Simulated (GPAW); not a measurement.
# Al on a Ti site in TiS: the Al K absorption edge, part 2 of 3

Aim: near-edge spectra at the defect, next to it and farther off in Al on a Ti site in TiS.

GPAW 26.7.0; X-ray absorption from dipole matrix elements to empty bands, plane-wave PAW PBE.

So far. Step 3 (The field without a hole): The mesh shows no gap, so the system is treated as a metal and the core electron is put at the Fermi level (neutral cell).

### Step 5. Spectrum with XCH, Al atom 1

The holes are 6.4 Å apart. In GPAW the data set carries the hole's charge, so charge=0 means a charged cell and charge=-1 a neutral one. The excited electron is kept in the cell, where it fills the lowest empty states and screens the hole. After the field has converged, empty bands are computed with the density fixed and the dipole matrix elements are summed.

The absorber has 1 S at 2.48 Å, 4 S at 2.49 Å and 1 S at 2.51 Å (trigonal prismatic; the defect atom itself).

Input file xas.py:

```python
import numpy as np
from ase import Atoms
from ase.parallel import parprint, paropen
from gpaw import GPAW, PW, FermiDirac, Mixer, MixerDif, setup_paths
from gpaw.test import gen
setup_paths.insert(0, '.')
gen('Al', name='fch1s', xcname='PBE', corehole=(1, 0, 1), write_xml=True)
from gpaw.mpi import world
world.barrier()

atoms = Atoms('AlTi7S8',
    cell=[[0, 0, -6.43412422],
     [-3.26717078, -5.65890579, 0],
     [-6.53434156, 0, 0]],
    scaled_positions=[[0.0014924, 0.8359321, 0.8332614],
     [0.9992866, 0.8324156, 0.3347561],
     [0.499452, 0.8334858, 0.8336979],
     [0.9990916, 0.3338968, 0.8322816],
     [0.4996369, 0.8361998, 0.3324933],
     [0.9995119, 0.334175, 0.334194],
     [0.4995219, 0.3321082, 0.8366129],
     [0.4999122, 0.332692, 0.3313364],
     [0.7454482, 0.9997943, 0.000735],
     [0.7461088, 0.000013, 0.5010048],
     [0.2528768, 0.0004832, 0.0005587],
     [0.7462756, 0.5009451, 0.9996939],
     [0.2536867, 0.0007816, 0.4995616],
     [0.7503577, 0.5001597, 0.5002917],
     [0.2527023, 0.5003546, 0.9998772],
     [0.2486723, 0.500273, 0.5002535]],
    magmoms=[0.5, 0.0, 0.0, 0.0, 0.0, 0.0, 0.0, 0.0, 0.0, 0.0, 0.0, 0.0, 0.0, 0.0, 0.0, 0.0],
    pbc=True)
atoms.calc = calc = GPAW(legacy_gpaw=True, mode=PW(400), xc='PBE', setups={0: 'fch1s'},
    kpts={'size': (2, 3, 3), 'gamma': True}, occupations=FermiDirac(0.1),
    charge=-1, mixer=MixerDif(0.05, 8, 50), maxiter=150,
    convergence={'density': 0.0001}, txt='scf.txt')
energy = atoms.get_potential_energy() + calc.get_reference_energy()
ef = calc.get_fermi_level()
out = dict(energy=energy, fermi=ef, forces=atoms.get_forces().tolist(), magmoms=atoms.get_magnetic_moments().tolist())
parprint(f'all-electron energy {energy:.4f} eV, Fermi level {ef:.4f} eV')
ev = np.array([[calc.get_eigenvalues(k, s) for k in range(len(calc.get_ibz_k_points()))] for s in range(calc.get_number_of_spins())])
out['homo'], out['lumo'], out['counts'] = ev[ev < ef].max(), ev[ev > ef].min(), sorted(set((ev < ef).sum((0, 2)).tolist()))
out['filled'] = (ev[:, 0] < ef).sum(1).tolist()

from ase.units import Ha
from gpaw.xas import dipole_matrix_elements
nb = int(calc.get_number_of_electrons() / 2) + 148
top, nb = nb, nb + 8 + nb // 12
nscf = calc.fixed_density(kpts={'size': (3, 3, 3), 'gamma': True}, nbands=nb,
    convergence={'bands': top, 'eigenstates': 1e-5}, maxiter=60, txt='nscf.txt')
cell = atoms.cell.array
ops = [cell.T @ U.T @ np.linalg.inv(cell.T) for U in nscf.wfs.kd.symmetry.op_scc]
E = np.arange(-6, 28, 0.1)
fwhm = np.interp(E, [4, 25], [0.9, 3.5])
Y, X, zero, highest = 0, 0, 1e9, 1e9
for spin in range(nscf.get_number_of_spins()):
    wfs = nscf.wfs
    A = dipole_matrix_elements(wfs.setups[0])
    eps = np.zeros((wfs.kd.nibzkpts, nb))
    d = np.zeros((3, A.shape[1], wfs.kd.nibzkpts, nb), complex)
    for kpt in wfs.kpt_u:
        if kpt.s == spin and 0 in kpt.P_ani:
            eps[kpt.k] = kpt.eps_n * Ha
            d[:, :, kpt.k] = (kpt.weight * wfs.nspins / 2) ** 0.5 * np.inner(A, kpt.P_ani[0])
    world.sum(eps)
    world.sum(d)
    T = np.einsum('amkn,bmkn->abkn', d, d.conj()).real
    T = sum(np.einsum('ai,ijkn,bj->abkn', R, T, R) for R in ops) / len(ops)
    empty = eps > ef
    zero, highest = min(zero, eps[empty].min()), min(highest, eps[:, top - 1].min())
    lines = [(eps, T, empty)] if spin == 0 else lines + [(eps, T, empty)]
for eps, T, empty in lines:
    f = np.einsum('aakn->akn', T).reshape(3, -1)
    x = eps.ravel() - zero
    w = np.interp(x, E, fwhm) / 2.35482
    g = np.exp(-0.5 * ((E[:, None] - x) / w) ** 2) / (w * (2 * np.pi) ** 0.5)
    Y = Y + (f * empty.ravel()) @ g.T
    X = X + (f * ~empty.ravel()) @ g.T
out.update(E=E.round(2).tolist(), xas=Y.tolist(), xes=X.tolist(), zero=zero, valid=highest - zero, nk=len(eps), nb=nb)
for i in range(0, len(E), 10):
    parprint(f'{E[i]:7.2f}', *(f'{v:10.3e}' for v in Y[:, i]))
import json
with paropen('out.json', 'w') as f:
    json.dump(out, f)
```

Run with:

```bash
$ OMP_NUM_THREADS=1 mpirun -n 4 gpaw python xas.py
```

Numbers of over 12 decimals in the logs are rounded to 6 here.

The program printed:

```text
Input parameters:
  charge: -1
  convergence: {density: 0.0001}
  kpts: {gamma: True,
         size: (2, 3, 3)}
  maxiter: 150
  mixer: {backend: pulay,
          beta: 0.05,
          method: difference,
          nmaxold: 8,
          weight: 50}
  mode: {ecut: 400.0,
         name: pw}
  occupations: {fixmagmom: False,
                name: fermi-dirac,
                width: 0.1}
  setups: {0: fch1s}
  xc: PBE

Initialize ...

[... PAW data sets ...]

Reference energy: -254452.278210  # eV

Spin-polarized calculation.
Initial magnetic moment: 0.500000

[... convergence settings ...]
Symmetries present (total): 1
  [... symmetry matrices ...]

18 k-points: 2 x 3 x 3 Monkhorst-Pack grid + [1/4,0.000000,0.000000]
10 k-points in the irreducible part of the Brillouin zone
       k-points in crystal coordinates                weights
   0:     0.00000000    0.00000000    0.00000000          1/18
   1:     0.00000000    0.00000000    0.33333333          2/18
   2:     0.00000000    0.33333333   -0.33333333          2/18
   3:     0.00000000    0.33333333    0.00000000          2/18
   4:     0.00000000    0.33333333    0.33333333          2/18
   5:     0.50000000    0.00000000    0.00000000          1/18
   6:     0.50000000    0.00000000    0.33333333          2/18
   7:     0.50000000    0.33333333   -0.33333333          2/18
   8:     0.50000000    0.33333333    0.00000000          2/18
   9:     0.50000000    0.33333333    0.33333333          2/18

Wave functions: Plane wave expansion
  Cutoff energy: 400.000 eV
  Number of coefficients (min, max): 4290, 4340
  Pulay-stress correction: 0.000000 eV/Ang^3 (de/decut=0.000000)
  Using FFTW library
  Wavefunction extrapolation:
    Improved wavefunction reuse through dual PAW basis

Occupation numbers: Fermi-Dirac:
  width: 0.1000  # eV

Eigensolver
   Davidson(niter=2)

Densities:
  Coarse grid: 30*32*32 grid
  Fine grid: 60*64*64 grid
  Total Charge: 0.000000

Density mixing:
  Method: difference
  Backend: pulay
  Linear mixing parameter: 0.05
  old densities: 8
  Width of damping distribution: 1.1
  Damping of long wavelength oscillations: 50

[... Hamiltonian set-up ...]
Number of atoms: 16
Number of atomic orbitals: 127
Number of bands in calculation: 86
Number of valence electrons: 136
Bands to converge: occupied

... initialized

Initializing position-dependent things.

Density initialized from atomic densities
Creating initial wave functions:
  86 bands from LCAO basis set

                       S       S
        Al       S
         S
              Ti      Ti
                       S
        Ti      Ti
                 S
              Ti   S  Ti

                Ti

Atomic positions and initial magnetic moments

Positions:
   0 Al    -8.175948   -4.730461   -0.009602    ( 0.0000,  0.0000,  0.5000)
   1 Ti    -4.907055   -4.710561   -6.429534    ( 0.0000,  0.0000,  0.0000)
   2 Ti    -8.170807   -4.716618   -3.213536    ( 0.0000,  0.0000,  0.0000)
   3 Ti    -6.529310   -1.889491   -6.428279    ( 0.0000,  0.0000,  0.0000)
   4 Ti    -4.904632   -4.731976   -3.214726    ( 0.0000,  0.0000,  0.0000)
   5 Ti    -3.275545   -1.891065   -6.430984    ( 0.0000,  0.0000,  0.0000)
   6 Ti    -6.551769   -1.879369   -3.213986    ( 0.0000,  0.0000,  0.0000)
[...]
13 S     -4.903184   -2.830357   -4.827895    ( 0.0000,  0.0000,  0.0000)
  14 S     -8.168283   -2.831460   -1.625918    ( 0.0000,  0.0000,  0.0000)
  15 S     -4.903305   -2.830998   -1.599988    ( 0.0000,  0.0000,  0.0000)

Unit cell:
           periodic     x           y           z      points  spacing
  1. axis:    yes    0.000000    0.000000   -6.434124    30     0.2145
  2. axis:    yes   -3.267171   -5.658906    0.000000    32     0.1768
  3. axis:    yes   -6.534342    0.000000    0.000000    32     0.1768

  Lengths:   6.434124   6.534342   6.534342
[...]
iter:  37  -125.748553c  -6.43  -4.51c   -0.0917
iter:  38  -125.748505c  -6.19  -4.52c   -0.0917
iter:  39  -125.748522c  -7.54c -4.65c   -0.0917

Converged after 39 iterations.

Dipole moment: (-16.827418, -9.716888, -0.139227) |e|*Ang

Total magnetic moment: (0.000000, 0.000000, -0.091680)
Local magnetic moments:
   0 Al ( 0.000000,  0.000000, -0.048792)
   1 Ti ( 0.000000,  0.000000, -0.005583)
   2 Ti ( 0.000000,  0.000000, -0.001472)
   3 Ti ( 0.000000,  0.000000, -0.005895)
   4 Ti ( 0.000000,  0.000000,  0.001100)
   5 Ti ( 0.000000,  0.000000, -0.005859)
   6 Ti ( 0.000000,  0.000000,  0.001139)
   7 Ti ( 0.000000,  0.000000,  0.001145)
   8 S  ( 0.000000,  0.000000, -0.000801)
   9 S  ( 0.000000,  0.000000, -0.000839)
  10 S  ( 0.000000,  0.000000, -0.000771)
  11 S  ( 0.000000,  0.000000, -0.000868)
  12 S  ( 0.000000,  0.000000, -0.000793)
  13 S  ( 0.000000,  0.000000,  0.000024)
  14 S  ( 0.000000,  0.000000, -0.000840)
  15 S  ( 0.000000,  0.000000,  0.000026)

Energy contributions relative to reference atoms: (reference = -254452.278210)

Kinetic:       +112.284614
Potential:     -104.898093
External:        +0.000000
XC:            -133.491134
Entropy (-ST):   -0.197057
Local:           +0.454621
SIC:             +0.000000
--------------------------
Free energy:   -125.847050
Extrapolated:  -125.748522

Spin contamination: 0.012820 electrons
Showing only first 2 kpts
                      Up                     Down
 Kpt  Band  Eigenvalues  Occupancy  Eigenvalues  Occupancy
  0    66      9.19253    0.99999      9.17202    0.99999
  0    67     10.48272    0.24170     10.47777    0.25088
  0    68     10.48533    0.23695     10.48028    0.24619
  0    69     10.65251    0.05513     10.57716    0.11029

  1    66      9.78866    0.99697      9.78388    0.99711
  1    67     10.14711    0.90139     10.13661    0.91033
  1    68     10.70855    0.03224     10.64960    0.05667
  1    69     10.73581    0.02474     10.73347    0.02531

Fermi level: 10.36838

No gap
No difference between direct/indirect transitions

Forces in eV/Ang:
  0 Al    0.00208   -0.00447    0.00392
  1 Ti    0.01701   -0.10771   -0.01102
  2 Ti   -0.00258   -0.00684    0.00688
  3 Ti   -0.10204    0.05720   -0.01639
  4 Ti   -0.00200   -0.24777    0.00302
  5 Ti    0.10030    0.05039    0.00308
  6 Ti   -0.20988    0.11302   -0.00548
[...]
13 S    -0.00062    0.00101   -0.06060
 14 S    -0.01175    0.08667   -0.16777
 15 S     0.00469    0.00271    0.06713
Scalar-relativistic atomic PBE calculation for Al (Aluminium, Z=13)
Core hole in 1s state (1s occupation: 1.0)
450 radial gridpoints.
|------------------------------------------------|
|------------------------------------------------|
[... the atom generator's iteration count ...]

Energy contributions:
-------------------------
Kinetic:     +184.765236
XC:           -14.896209
Potential:   -354.468924
-------------------------
Total:       -184.599897

state      eigenvalue         ekin         rmax
-----------------------------------------------
1s^1.0 :   -60.636300    82.700333        0.077
2s^2.0 :    -5.219564    12.417049        0.471
2p^6.0 :    -3.893803    12.090812        0.390
3s^2.0 :    -0.681863     1.698318        1.791
3p^1.0 :    -0.434383     1.289297        2.020
-----------------------------------------------
(units: Bohr and Hartree)

Generating PAW setup
Kinetic energy of the core from tauc = 180.397025
Cutoffs:
rc(s)=2.050
rc(p)=2.050
rc(d)=2.050
rc(vbar)=1.845
rc(comp)=2.050
rc(nct)=2.050

Kinetic energy of the core states: 180.079303
Charge: 1.0
Core electrons: 9.0
Valence electrons: 3.0
Pseudo-core charge: 0.164936
Shape function alpha=2.380
Pseudo-electron charge 3.417904
state    eigenvalue         norm
--------------------------------
3s(2) :    -0.681863     1.122160
*s    :     0.318137
3p(1) :    -0.434383     1.008647
*p    :     0.565617
*d    :     0.000000
--------------------------------

Diagonalizing with gridspacing h=0.050

state   all-electron     PAW
-------------------------------
3s:      -0.681863    -0.682021
3p:      -0.434383    -0.434559
*d:                   -0.135907
*f:                   -0.021975
-------------------------------
all-electron energy -254578.0267 eV, Fermi level 10.3684 eV
  -6.00  5.796e-63  8.656e-63  3.940e-63
  -5.00  2.603e-46  3.582e-46  1.883e-46
  -4.00  1.281e-32  1.665e-32  1.040e-32
  -3.00  7.045e-22  8.750e-22  6.503e-22
  -2.00  4.626e-14  5.483e-14  4.645e-14
  -1.00  4.618e-09  5.128e-09  3.963e-09
  -0.00  1.534e-06  1.576e-06  5.713e-07
[...]
25.00  1.140e-05  1.139e-05  8.031e-06
  26.00  1.148e-05  1.155e-05  7.955e-06
  27.00  1.071e-05  1.080e-05  8.523e-06
```

Wall time 6.3 min (4 MPI ranks of Arm Neoverse V2, shared host); peak memory 0.7 GiB.

The Al K spectrum, Al atom 1, excited-electron core hole (neutral cell) (energy from the lowest empty level; intensity scaled to a mean of 1 over the first 20 eV):

```
E (eV)  isotropic  ε ∥ x  ε ∥ y  ε ∥ z
  -2.0       0.00   0.00   0.00   0.00
  -1.5       0.00   0.00   0.00   0.00
  -1.0       0.00   0.00   0.00   0.00
  -0.5       0.01   0.01   0.01   0.01
   0.0       0.08   0.10   0.10   0.04
   0.5       0.30   0.36   0.36   0.17
   1.0       0.77   0.73   0.72   0.85
   1.5       1.34   1.23   1.21   1.58
   2.0       1.50   1.51   1.50   1.50
   2.5       1.34   1.33   1.34   1.35
   3.0       1.82   2.00   2.04   1.43
   3.5       2.50   2.98   3.02   1.51
   4.0       3.71   3.58   3.55   4.00
   4.5       3.08   2.25   2.17   4.84
   5.0       1.52   1.03   1.02   2.50
   5.5       0.91   0.91   0.90   0.93
   6.0       0.70   0.73   0.72   0.65
   6.5       0.57   0.60   0.59   0.52
   7.0       0.58   0.67   0.67   0.41
   7.5       0.69   0.78   0.78   0.50
   8.0       0.78   0.81   0.81   0.73
   8.5       0.72   0.69   0.70   0.77
   9.0       0.57   0.56   0.57   0.57
   9.5       0.49   0.54   0.54   0.41
  10.0       0.53   0.59   0.59   0.41
  10.5       0.58   0.63   0.63   0.47
  11.0       0.55   0.60   0.60   0.47
  11.5       0.50   0.53   0.53   0.42
  12.0       0.49   0.52   0.52   0.42
  12.5       0.56   0.59   0.60   0.50
  13.0       0.71   0.72   0.73   0.67
  13.5       0.87   0.87   0.88   0.87
  14.0       1.04   1.02   1.02   1.07
  14.5       1.18   1.15   1.15   1.25
  15.0       1.25   1.21   1.20   1.35
  15.5       1.21   1.16   1.15   1.32
  16.0       1.08   1.04   1.03   1.17
  16.5       0.92   0.90   0.90   0.97
  17.0       0.80   0.79   0.78   0.83
  17.5       0.73   0.71   0.70   0.77
  18.0       0.69   0.66   0.65   0.77
  18.5       0.67   0.62   0.61   0.79
  19.0       0.65   0.58   0.57   0.79
  19.5       0.61   0.55   0.54   0.74
  20.0       0.58   0.54   0.54   0.67
  20.5       0.57   0.56   0.55   0.60
  21.0       0.58   0.59   0.59   0.55
  21.5       0.60   0.63   0.63   0.53
  22.0       0.62   0.67   0.66   0.54
  22.5       0.64   0.69   0.68   0.55
  23.0       0.65   0.70   0.69   0.56
  23.5       0.65   0.70   0.69   0.56
  24.0       0.65   0.70   0.70   0.54
  24.5       0.65   0.71   0.71   0.52
  25.0       0.65   0.72   0.72   0.51
  25.5       0.65   0.73   0.73   0.50
  26.0       0.65   0.73   0.73   0.50
  26.5       0.65   0.71   0.71   0.52
```

Main maxima below 24 eV (height): 1.9 eV (1.52), 4.1 eV (3.80), 8.1 eV (0.79), 10.6 eV (0.58) and 15.1 eV (1.25). A K edge sees empty p states on the absorber.

The total-energy difference is 1558.06 eV. The tabulated edge of the element is 1559 eV. The functional leaves an error of a few eV in such absolute values.

### Step 6. Reference energy of the cell

The absorbing element, whose data set is made anew, changes for the next run, so it gets a reference energy of its own.

Input file scf.py:

```python
import numpy as np
from ase import Atoms
from ase.parallel import parprint, paropen
from gpaw import GPAW, PW, FermiDirac, Mixer, MixerDif, setup_paths
from gpaw.test import gen
setup_paths.insert(0, '.')
gen('S', name='nch1s', xcname='PBE', corehole=(1, 0, 0), write_xml=True)
from gpaw.mpi import world
world.barrier()

atoms = Atoms('AlTi7S8',
    cell=[[0, 0, -6.43412422],
     [-3.26717078, -5.65890579, 0],
     [-6.53434156, 0, 0]],
    scaled_positions=[[0.0014924, 0.8359321, 0.8332614],
     [0.9992866, 0.8324156, 0.3347561],
     [0.499452, 0.8334858, 0.8336979],
     [0.9990916, 0.3338968, 0.8322816],
     [0.4996369, 0.8361998, 0.3324933],
     [0.9995119, 0.334175, 0.334194],
     [0.4995219, 0.3321082, 0.8366129],
     [0.4999122, 0.332692, 0.3313364],
     [0.7454482, 0.9997943, 0.000735],
     [0.7461088, 0.000013, 0.5010048],
     [0.2528768, 0.0004832, 0.0005587],
     [0.7462756, 0.5009451, 0.9996939],
     [0.2536867, 0.0007816, 0.4995616],
     [0.7503577, 0.5001597, 0.5002917],
     [0.2527023, 0.5003546, 0.9998772],
     [0.2486723, 0.500273, 0.5002535]],
    magmoms=[0.5, 0.0, 0.0, 0.0, 0.0, 0.0, 0.0, 0.0, 0.0, 0.0, 0.0, 0.0, 0.0, 0.0, 0.0, 0.0],
    pbc=True)
atoms.calc = calc = GPAW(legacy_gpaw=True, mode=PW(400), xc='PBE', setups={8: 'nch1s'},
    kpts={'size': (2, 3, 3), 'gamma': True}, occupations=FermiDirac(0.1),
    charge=0, mixer=MixerDif(0.05, 8, 50), maxiter=150,
    convergence={'density': 0.0001}, txt='scf.txt')
energy = atoms.get_potential_energy() + calc.get_reference_energy()
ef = calc.get_fermi_level()
out = dict(energy=energy, fermi=ef, forces=atoms.get_forces().tolist(), magmoms=atoms.get_magnetic_moments().tolist())
parprint(f'all-electron energy {energy:.4f} eV, Fermi level {ef:.4f} eV')
ev = np.array([[calc.get_eigenvalues(k, s) for k in range(len(calc.get_ibz_k_points()))] for s in range(calc.get_number_of_spins())])
out['homo'], out['lumo'], out['counts'] = ev[ev < ef].max(), ev[ev > ef].min(), sorted(set((ev < ef).sum((0, 2)).tolist()))
out['filled'] = (ev[:, 0] < ef).sum(1).tolist()
import json
with paropen('out.json', 'w') as f:
    json.dump(out, f)
```

Run with:

```bash
$ OMP_NUM_THREADS=1 mpirun -n 4 gpaw python scf.py
```

The program printed:

```text
Input parameters:
  convergence: {density: 0.0001}
  kpts: {gamma: True,
         size: (2, 3, 3)}
  maxiter: 150
  mixer: {backend: pulay,
          beta: 0.05,
          method: difference,
          nmaxold: 8,
          weight: 50}
  mode: {ecut: 400.0,
         name: pw}
  occupations: {fixmagmom: False,
                name: fermi-dirac,
                width: 0.1}
  setups: {8: nch1s}
  xc: PBE

Initialize ...

[...]
3s(2) :    -0.634076     1.192540
*s    :     0.365924
3p(4) :    -0.257545     0.999977
*p    :     0.742455
*d    :     0.000000
--------------------------------

Diagonalizing with gridspacing h=0.050

state   all-electron     PAW
-------------------------------
3s:      -0.634076    -0.634693
3p:      -0.257545    -0.257957
*d:                    0.042231
*f:                    0.074234
-------------------------------
all-electron energy -256136.0900 eV, Fermi level 10.2009 eV
[key lines of the parts left out:]
Converged after 25 iterations.
Dipole moment: (-16.587701, -9.565025, -0.201722) |e|*Ang
Free energy:   -103.688001
Fermi level: 10.20095
```

It took 94 s on 4 MPI ranks; peak memory 0.36 GiB.

Reference energy: -256136.090 eV with the cores included.

(Part 2 of 3 ends here.)

[Banner, clock and machine lines of the logs are left out without a mark of their own.]

[Logs are printed without paths, hosts, clocks, repeated set-up lines and the standing remarks that a program may print on its own settings, such as how far it seeks lower states.]

[Hosts, paths, dates, database ids (printed as entryN), source tags and the programs' standing remarks are cut or masked in the printed files.]

[Lists of maxima count a maximum above −3 eV only where it reaches 4 % of the highest in the window and stands out from its surroundings by 2 % of it (1.5 % where it reaches 55 %); shoulders and weaker maxima are passed over, and of the rest the first, up to two pre-edge ones and the few strongest are named.]
